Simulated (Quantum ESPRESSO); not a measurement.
## ZnGaAsSe: band edges against volume

How do the gap and the masses of ZnGaAsSe follow its volume? The cell was relaxed beforehand at this level; its volume lies 4.9 % under that of the starting entry.

Program: Quantum ESPRESSO 7.5. Level of theory: DFT PBEsol, scalar-relativistic, plane waves, GBRV ultrasoft pseudopotentials. Results are calculated unless marked as measured.

### 1. The starting structure

Symmetry: R3m, No. 160, trigonal system. The conventional cell has a = 3.988 Å, b = 3.988 Å, c = 19.615 Å, α = 90.00°, β = 90.00°, γ = 120.00°. Zn has 1 As at 2.42 Å and 3 Se at 2.46 Å nearest. Ga has 3 As at 2.43 Å and 1 Se at 2.47 Å nearest. Nearest to As lie 1 Zn at 2.42 Å and 3 Ga at 2.43 Å. Nearest to Se lie 3 Zn at 2.46 Å and 1 Ga at 2.47 Å. Farther neighbours and most contacts between anions are not listed.

### 2. Ground state

The ground state of the cell from which the strained cells are made.

scf.in reads:

```
 &control
    calculation='scf',
    prefix='x',
    outdir='./tmp',
    pseudo_dir='./pseudo',
    tprnfor=.true.,
    tstress=.true.,
 /
 &system
    ibrav=0,
    nat=4,
    ntyp=4,
    ecutwfc=45.0,
    ecutrho=270.0,
    occupations='fixed',
    nbnd=27,
 /
 &electrons
    conv_thr=1.0d-12,
    mixing_beta=0.7,
    electron_maxstep=100,
 /
ATOMIC_SPECIES
 Zn     65.3800  Zn.upf
 Ga     69.7230  Ga.upf
 As     74.9216  As.upf
 Se     78.9710  Se.upf
CELL_PARAMETERS angstrom
     1.993795747    1.151118675    6.538405217
    -1.993795747    1.151118675    6.538405217
     0.000000000   -2.302236858    6.538405304
ATOMIC_POSITIONS crystal
 Zn     0.998147583   0.998147583   0.998147583
 Ga     0.501438583   0.501438583   0.501438583
 As     0.874745409   0.874745409   0.874745409
 Se     0.375667425   0.375667425   0.375667425
K_POINTS automatic
 9 9 9 0 0 0
```

Run with:

```sh
> OMP_NUM_THREADS=1 mpirun -n 8 pw.x -nk 8 -in scf.in > scf.out
```

What it wrote:

```text
Program PWSCF v.7.5

     This program is part of the open-source Quantum ESPRESSO suite
     for quantum simulation of materials; please cite
         "P. Giannozzi et al., J. Phys.:Condens. Matter 21 395502 (2009);
         "P. Giannozzi et al., J. Phys.:Condens. Matter 29 465901 (2017);
         "P. Giannozzi et al., J. Chem. Phys. 152 154105 (2020);
     in publications or presentations arising from this work. More details at

     Message from routine setup:
[...]
Total force =     0.000029     Total SCF correction =     0.000000

     Computing stress (Cartesian axis) and pressure

          total   stress  (Ry/bohr**3)                   (kbar)     P=       -0.13
  -0.00000101  -0.00000000   0.00000000           -0.15       -0.00        0.00
  -0.00000000  -0.00000101   0.00000000           -0.00       -0.15        0.00
   0.00000000   0.00000000  -0.00000056            0.00        0.00       -0.08

     Writing all to output data dir ./tmp/x.save/ :
     XML data file, charge density, pseudopotentials, collected wavefunctions

   JOB DONE.
[key lines of the parts left out:]
!    total energy              =    -959.65833497 Ry
convergence has been achieved in  18 iterations
```

Run time: 46 s. Hardware: 8 MPI ranks of AMD EPYC 9R14 (Zen 4), shared host; peak memory 0.16 GiB.

Numbers from this step:

| Item | Value |
| --- | --- |
| free energy | -13056.8168 eV |
| energy per atom | -3264.2042 eV |
| volume per atom | 22.51 Å³ |
| pressure | -0.01267 GPa |
| gap on the ground-state mesh | 0.7401 eV |

At this level the gap is 0.74 eV on the k-mesh of the self-consistent run, which can miss the band edges.

### 3. Cell, V/V0 = 1

The geometry is relaxed under the constraints or the target pressure that the input names.

The unstrained member of the series.

relax.in, as its differences from scf.in of step 2:

```diff
@@ -1,3 +1,3 @@
  &control
-    calculation='scf',
+    calculation='vc-relax',
     prefix='x',
@@ -7,2 +7,5 @@
     tstress=.true.,
+    forc_conv_thr=1.5d-04,
+    etot_conv_thr=1.0d-06,
+    nstep=40,
  /
@@ -14,9 +17,16 @@
     ecutrho=270.0,
-    occupations='fixed',
-    nbnd=27,
+    occupations='smearing',
+    smearing='gaussian',
+    degauss=0.001,
  /
  &electrons
-    conv_thr=1.0d-12,
+    conv_thr=1.0d-10,
     mixing_beta=0.7,
     electron_maxstep=100,
+ /
+ &ions
+ /
+ &cell
+    press_conv_thr=0.1,
+    cell_dofree='shape',
  /
```

Run with:

```sh
> OMP_NUM_THREADS=1 mpirun -n 8 pw.x -nk 8 -in relax.in > relax.out
```

What it wrote:

```text
[banner, memory and clock lines left out]
Program PWSCF v.7.5

     Message from routine setup:
     using ibrav=0 with symmetry is DISCOURAGED, use correct ibrav instead

     G-vector sticks info

     bravais-lattice index     =            0
     lattice parameter (alat)  =      13.0994  a.u.
     unit-cell volume          =     607.6037 (a.u.)^3
     number of atoms/cell      =            4
     number of atomic types    =            4
[...]
Total force =     0.000040     Total SCF correction =     0.000023
     SCF correction compared to forces is large: reduce conv_thr to get better values

     Computing stress (Cartesian axis) and pressure

          total   stress  (Ry/bohr**3)                   (kbar)     P=       -0.12
[...]
0.00000000  -0.00000093   0.00000000            0.00       -0.14        0.00
  -0.00000000   0.00000000  -0.00000049           -0.00        0.00       -0.07

     XML data file, charge density, pseudopotentials, collected wavefunctions
[key lines of the parts left out:]
!    total energy              =    -959.65833512 Ry
the Fermi energy is     7.1294 ev
convergence has been achieved in  18 iterations
```

It took 99 s on 8 MPI ranks; peak memory 0.17 GiB.

Little changed from the start: no atom moved by 0.005 Å and no cell edge by 0.1 %.

The pressure is -0.01 GPa.

### 4. Band edges, V/V0 = 1

Central differences along 13 directions give the curvature at each extremum. Two step lengths are used, which the caption names.

bands.in reads:

```
 &control
  verbosity = 'high'
    calculation='bands',
    prefix='x',
    outdir='./tmp',
    pseudo_dir='./pseudo',
 /
 &system
  nbnd = 35
    ibrav=0,
    nat=4,
    ntyp=4,
    ecutwfc=45.0,
    ecutrho=270.0,
    occupations='smearing',
    smearing='gaussian',
    degauss=0.001,
 /
 &electrons
  diago_full_acc = .true.
  diago_thr_init = 1.0d-9
    conv_thr=1.0d-10,
    mixing_beta=0.7,
    electron_maxstep=100,
 /
  ATOMIC_SPECIES
 Zn     65.3800  Zn.upf
 Ga     69.7230  Ga.upf
 As     74.9216  As.upf
 Se     78.9710  Se.upf
CELL_PARAMETERS angstrom
     1.993795747    1.151118675    6.538405217
    -1.993795747    1.151118675    6.538405217
     0.000000000   -2.302236858    6.538405304
ATOMIC_POSITIONS crystal
 Zn     0.998147583   0.998147583   0.998147583
 Ga     0.501438583   0.501438583   0.501438583
 As     0.874745409   0.874745409   0.874745409
 Se     0.375667425   0.375667425   0.375667425
K_POINTS crystal
 159
   0.000000000  0.000000000  0.000000000 1
   0.002538580 -0.002538580  0.000000000 1
   0.001465650  0.001465650 -0.002931299 1
   0.008324956  0.008324956  0.008324956 1
   0.002831418 -0.000758676 -0.002072741 1
   0.000758676 -0.002831418  0.002072741 1
   0.007681680  0.004091586  0.005886633 1
  -0.004091586 -0.007681680 -0.005886633 1
      [... 151 more points cut here ...]
```

Run with:

```sh
> OMP_NUM_THREADS=1 mpirun -n 8 pw.x -nk 8 -in bands.in > bands.out
```

What it wrote:

```text
[banner, memory and clock lines left out]
Program PWSCF v.7.5

     Atomic positions and unit cell read from directory:
     ./tmp/x.save/

     Message from routine setup:
     using ibrav=0 with symmetry is DISCOURAGED, use correct ibrav instead

     G-vector sticks info

     bravais-lattice index     =            0
     lattice parameter (alat)  =      13.0994  a.u.
     unit-cell volume          =     607.6037 (a.u.)^3
     number of atoms/cell      =            4
     number of atomic types    =            4
     number of electrons       =        50.00
[...]
14.9395  15.2961  17.3743

          k = 0.0000 0.0088 0.0000 (  3009 PWs)   bands (ev):

[...]
14.9395  15.2961  17.3743

          k =-0.0000 0.0000 0.0088 (  3009 PWs)   bands (ev):

[...]
14.9381  15.2961  17.3731

     [... levels at further points cut ...]
          k = 0.0191-0.0191-0.0191 (  3009 PWs)   bands (ev):

[...]
0.1122   0.2098   0.2099   0.7516   5.6084   5.6221   6.7268   6.8581
     6.8951   7.7042   8.4919  11.2773  11.2914  11.3744  12.4879  12.5017
    14.9473  15.3126  17.3562

     XML data file, pseudopotentials, collected wavefunctions
```

Wall time 40 s (8 MPI ranks); peak memory 0.12 GiB.

Principal masses from central differences at 0.008 and 0.03 1/Å; none where several bands meet, where no mass tensor could be fitted or where the gap at the point is too small for a parabola; 0.04 and 0.08 1/Å away from Γ, extrapolated to zero step, since the plane-wave count jumps with k. Band extrema:

| band | point | k1 | k2 | k3 | valleys in the zone | degeneracy | E - E_VBM (eV) | direct gap there (eV) | m1 (m_e) | m2 (m_e) | m3 (m_e) | DOS mass of one valley (m_e) | conductivity mass (m_e) | non-parabolicity (1/eV) |
| --- | --- | --- | --- | --- | --- | --- | --- | --- | --- | --- | --- | --- | --- | --- |
| conduction | Γ | 0 | 0 | 0 | 1 | 1 | 0.7401 | 0.7401 | 0.0473 | 0.0473 | 0.0609 | 0.0515 | 0.0511 | 1.3 |
| conduction | F | 0 | -0.5 | 0.5 | 3 | 1 | 1.337 | 2.269 | 0.149 | 0.163 | 0.686 | 0.255 | 0.209 | - |
| valence | Γ | 0 | 0 | 0 | 1 | 2 | 0 | 0.7401 | - | - | - | - | - | - |

The gap is 0.740 eV.

### 5. Cell, V/V0 = 0.98

The volume is imposed; shape and ions relax where symmetry leaves them free.

The cell differs from the one that the last finished run ended in (a 6.932 → 6.885 Å, b 6.932 → 6.885 Å, c 6.932 → 6.885 Å).

Edit relax.in of step 3 so:

```diff
@@ -38,5 +38,5 @@
 CELL_PARAMETERS angstrom
-     1.993795747    1.151118675    6.538405217
-    -1.993795747    1.151118675    6.538405217
-     0.000000000   -2.302236858    6.538405304
+     1.980414164    1.143392813    6.494521981
+    -1.980414164    1.143392813    6.494521981
+     0.000000000   -2.286785138    6.494522067
 ATOMIC_POSITIONS crystal
```

Run with:

```sh
> OMP_NUM_THREADS=1 mpirun -n 8 pw.x -nk 8 -in relax.in > relax.out
```

What it wrote:

```text
[banner, memory and clock lines left out]
Program PWSCF v.7.5

     Message from routine setup:
     using ibrav=0 with symmetry is DISCOURAGED, use correct ibrav instead

     G-vector sticks info

     bravais-lattice index     =            0
     lattice parameter (alat)  =      13.0114  a.u.
     unit-cell volume          =     595.4516 (a.u.)^3
     number of atoms/cell      =            4
     number of atomic types    =            4
[...]
atom    4 type  4   force =     0.00000000   -0.00000000   -0.00005774

     Total force =     0.000132     Total SCF correction =     0.000008

     Computing stress (Cartesian axis) and pressure

          total   stress  (Ry/bohr**3)                   (kbar)     P=       14.20
[...]
0.00000000   0.00009656   0.00000000            0.00       14.20        0.00
   0.00000000   0.00000000   0.00009652            0.00        0.00       14.20

     XML data file, charge density, pseudopotentials, collected wavefunctions
[key lines of the parts left out:]
!    total energy              =    -959.65746565 Ry
the Fermi energy is     7.4785 ev
convergence has been achieved in  18 iterations
```

Wall time 2.3 min (8 MPI ranks); peak memory 0.17 GiB.

Little changed from the start: no atom moved by 0.005 Å and no cell edge by 0.1 %.

The pressure is 1.42 GPa.

### 6. Band edges, V/V0 = 0.98

bands.in reads:

```
 &control
  verbosity = 'high'
    calculation='bands',
    prefix='x',
    outdir='./tmp',
    pseudo_dir='./pseudo',
 /
 &system
  nbnd = 35
    ibrav=0,
    nat=4,
    ntyp=4,
    ecutwfc=45.0,
    ecutrho=270.0,
    occupations='smearing',
    smearing='gaussian',
    degauss=0.001,
 /
 &electrons
  diago_full_acc = .true.
  diago_thr_init = 1.0d-9
    conv_thr=1.0d-10,
    mixing_beta=0.7,
    electron_maxstep=100,
 /
  ATOMIC_SPECIES
 Zn     65.3800  Zn.upf
 Ga     69.7230  Ga.upf
 As     74.9216  As.upf
 Se     78.9710  Se.upf
CELL_PARAMETERS angstrom
     1.980354058    1.143358111    6.494916219
    -1.980354058    1.143358111    6.494916219
     0.000000000   -2.286715734    6.494916305
ATOMIC_POSITIONS crystal
 Zn     0.998175267   0.998175267   0.998175267
 Ga     0.501416726   0.501416726   0.501416726
 As     0.874771742   0.874771742   0.874771742
 Se     0.375635265   0.375635265   0.375635265
K_POINTS crystal
 159
   0.000000000  0.000000000  0.000000000 1
   0.002521465 -0.002521465  0.000000000 1
   0.001455769  0.001455769 -0.002911537 1
   0.008269584  0.008269584  0.008269584 1
   0.002812329 -0.000753561 -0.002058767 1
   0.000753561 -0.002812329  0.002058767 1
   0.007630424  0.004064534  0.005847479 1
  -0.004064534 -0.007630424 -0.005847479 1
      [... 151 more points cut here ...]
```

Run with:

```sh
> OMP_NUM_THREADS=1 mpirun -n 8 pw.x -nk 8 -in bands.in > bands.out
```

What it wrote:

```text
[banner, memory and clock lines left out]
Program PWSCF v.7.5

     Atomic positions and unit cell read from directory:
     ./tmp/x.save/
     Atomic positions from file used, from input discarded

     Message from routine setup:
     using ibrav=0 with symmetry is DISCOURAGED, use correct ibrav instead

     G-vector sticks info

     bravais-lattice index     =            0
     lattice parameter (alat)  =      13.0114  a.u.
     unit-cell volume          =     595.4516 (a.u.)^3
     number of atoms/cell      =            4
     number of atomic types    =            4
[...]
15.2349  15.6435  17.7690

          k = 0.0000 0.0088 0.0000 (  2967 PWs)   bands (ev):

[...]
15.2349  15.6435  17.7690

          k = 0.0000 0.0000 0.0088 (  2967 PWs)   bands (ev):

[...]
15.2334  15.6435  17.7682

     [... levels at further points cut ...]
          k = 0.0190-0.0190-0.0190 (  2968 PWs)   bands (ev):

[...]
0.3115   0.4157   0.4158   0.8973   5.8451   5.8588   6.9984   7.1296
     7.1634   8.0857   8.8001  11.5516  11.5660  11.6391  12.7486  12.7626
    15.2437  15.6597  17.7443

     XML data file, pseudopotentials, collected wavefunctions
```

The job ended after 40 s (8 MPI ranks; peak memory 0.16 GiB; 5.3 min of CPU time).

Principal masses from central differences at 0.008 and 0.03 1/Å; none where several bands meet, where no mass tensor could be fitted or where the gap at the point is too small for a parabola; 0.04 and 0.08 1/Å away from Γ, extrapolated to zero step, since the plane-wave count jumps with k. Band extrema:

| band | point | k1 | k2 | k3 | valleys in the zone | degeneracy | E - E_VBM (eV) | direct gap there (eV) | m1 (m_e) | m2 (m_e) | m3 (m_e) | DOS mass of one valley (m_e) | conductivity mass (m_e) | non-parabolicity (1/eV) |
| --- | --- | --- | --- | --- | --- | --- | --- | --- | --- | --- | --- | --- | --- | --- |
| conduction | Γ | 0 | 0 | 0 | 1 | 1 | 0.8595 | 0.8595 | 0.054 | 0.054 | 0.0666 | 0.0579 | 0.0576 | 1.2 |
| conduction | F | 0 | 0.5 | 0.5 | 3 | 1 | 1.365 | 2.329 | 0.155 | 0.166 | 0.631 | 0.253 | 0.213 | - |
| valence | Γ | 0 | 0 | 0 | 1 | 2 | 0 | 0.8595 | - | - | - | - | - | - |

The gap is 0.860 eV, +119 meV against the first member of the series.

### 7. Cell, V/V0 = 1.02

The cell differs from the one that the last finished run ended in (a 6.886 → 6.978 Å, b 6.886 → 6.978 Å, c 6.886 → 6.978 Å).

Edit relax.in of step 5 so:

```diff
@@ -38,5 +38,5 @@
 CELL_PARAMETERS angstrom
-     1.980414164    1.143392813    6.494521981
-    -1.980414164    1.143392813    6.494521981
-     0.000000000   -2.286785138    6.494522067
+     2.007000077    1.158742200    6.581707176
+    -2.007000077    1.158742200    6.581707176
+     0.000000000   -2.317483904    6.581707263
 ATOMIC_POSITIONS crystal
```

Run with:

```sh
> OMP_NUM_THREADS=1 mpirun -n 8 pw.x -nk 8 -in relax.in > relax.out
```

What it wrote:

```text
[banner, memory and clock lines left out]
Program PWSCF v.7.5

     Message from routine setup:
     using ibrav=0 with symmetry is DISCOURAGED, use correct ibrav instead

     G-vector sticks info

     bravais-lattice index     =            0
     lattice parameter (alat)  =      13.1861  a.u.
     unit-cell volume          =     619.7557 (a.u.)^3
     number of atoms/cell      =            4
     number of atomic types    =            4
[...]
atom    4 type  4   force =    -0.00000000    0.00000000    0.00010200

     Total force =     0.000167     Total SCF correction =     0.000003

     Computing stress (Cartesian axis) and pressure

          total   stress  (Ry/bohr**3)                   (kbar)     P=      -12.94
[...]
0.00000000  -0.00008805   0.00000000            0.00      -12.95        0.00
   0.00000000   0.00000000  -0.00008787            0.00        0.00      -12.93

     XML data file, charge density, pseudopotentials, collected wavefunctions
[key lines of the parts left out:]
!    total energy              =    -959.65807524 Ry
the Fermi energy is     6.8841 ev
convergence has been achieved in  19 iterations
```

Elapsed: 2.5 min, on 8 MPI ranks; peak memory 0.17 GiB.

Little changed from the start: no atom moved by 0.005 Å and no cell edge by 0.1 %.

The pressure is -1.29 GPa.

### 8. Band edges, V/V0 = 1.02

bands.in reads:

```
 &control
  verbosity = 'high'
    calculation='bands',
    prefix='x',
    outdir='./tmp',
    pseudo_dir='./pseudo',
 /
 &system
  nbnd = 35
    ibrav=0,
    nat=4,
    ntyp=4,
    ecutwfc=45.0,
    ecutrho=270.0,
    occupations='smearing',
    smearing='gaussian',
    degauss=0.001,
 /
 &electrons
  diago_full_acc = .true.
  diago_thr_init = 1.0d-9
    conv_thr=1.0d-10,
    mixing_beta=0.7,
    electron_maxstep=100,
 /
  ATOMIC_SPECIES
 Zn     65.3800  Zn.upf
 Ga     69.7230  Ga.upf
 As     74.9216  As.upf
 Se     78.9710  Se.upf
CELL_PARAMETERS angstrom
     2.007007644    1.158746569    6.581657545
    -2.007007644    1.158746569    6.581657545
     0.000000000   -2.317492642    6.581657632
ATOMIC_POSITIONS crystal
 Zn     0.998119582   0.998119582   0.998119582
 Ga     0.501458463   0.501458463   0.501458463
 As     0.874723560   0.874723560   0.874723560
 Se     0.375697395   0.375697395   0.375697395
K_POINTS crystal
 159
   0.000000000  0.000000000  0.000000000 1
   0.002555401 -0.002555401  0.000000000 1
   0.001475362  0.001475362 -0.002950723 1
   0.008380027  0.008380027  0.008380027 1
   0.002850180 -0.000763703 -0.002086476 1
   0.000763703 -0.002850180  0.002086476 1
   0.007732515  0.004118632  0.005925574 1
  -0.004118632 -0.007732515 -0.005925574 1
      [... 151 more points cut here ...]
```

Run with:

```sh
> OMP_NUM_THREADS=1 mpirun -n 8 pw.x -nk 8 -in bands.in > bands.out
```

What it wrote:

```text
[banner, memory and clock lines left out]
Program PWSCF v.7.5

     Atomic positions and unit cell read from directory:
     ./tmp/x.save/

     Message from routine setup:
     using ibrav=0 with symmetry is DISCOURAGED, use correct ibrav instead

     G-vector sticks info

     bravais-lattice index     =            0
     lattice parameter (alat)  =      13.1861  a.u.
     unit-cell volume          =     619.7557 (a.u.)^3
     number of atoms/cell      =            4
     number of atomic types    =            4
     number of electrons       =        50.00
[...]
14.6525  14.9619  16.9948

          k = 0.0000 0.0089 0.0000 (  3169 PWs)   bands (ev):

[...]
14.6525  14.9619  16.9948

          k = 0.0000 0.0000 0.0089 (  3165 PWs)   bands (ev):

[...]
14.6510  14.9620  16.9934

     [... levels at further points cut ...]
          k = 0.0192-0.0192-0.0192 (  3148 PWs)   bands (ev):

[...]
-0.0825   0.0093   0.0093   0.6156   5.3796   5.3932   6.4669   6.5978
     6.6384   7.3402   8.1925  11.0148  11.0286  11.1173  12.2350  12.2487
    14.6591  14.9787  16.9795

     XML data file, pseudopotentials, collected wavefunctions
```

The job ended after 39 s (8 MPI ranks; peak memory 0.16 GiB).

Principal masses from central differences at 0.008 and 0.03 1/Å; none where several bands meet, where no mass tensor could be fitted or where the gap at the point is too small for a parabola; 0.04 and 0.08 1/Å away from Γ, extrapolated to zero step, since the plane-wave count jumps with k. Band extrema:

| band | point | k1 | k2 | k3 | valleys in the zone | degeneracy | E - E_VBM (eV) | direct gap there (eV) | m1 (m_e) | m2 (m_e) | m3 (m_e) | DOS mass of one valley (m_e) | conductivity mass (m_e) | non-parabolicity (1/eV) |
| --- | --- | --- | --- | --- | --- | --- | --- | --- | --- | --- | --- | --- | --- | --- |
| conduction | Γ | 0 | 0 | 0 | 1 | 1 | 0.6256 | 0.6256 | 0.0409 | 0.0409 | 0.055 | 0.0452 | 0.0447 | 1.5 |
| conduction | F | 0 | 0.5 | 0.5 | 3 | 1 | 1.308 | 2.209 | 0.144 | 0.16 | 0.74 | 0.257 | 0.206 | - |
| valence | Γ | 0 | 0 | 0 | 1 | 2 | 0 | 0.6256 | - | - | - | - | - | - |

The gap is 0.626 eV, -114 meV against the first member of the series.

(Part 1 of 3 ends here.)

[Launcher and loader lines and one remark on files are left out of these logs.]

[Logs are printed without paths, hosts, clocks, repeated set-up lines and the standing remarks that a program may print on its own settings, such as how far it seeks lower states.]

[Hosts, paths, dates, database ids (printed as entryN), source tags and the programs' standing remarks are cut or masked in the printed files.]
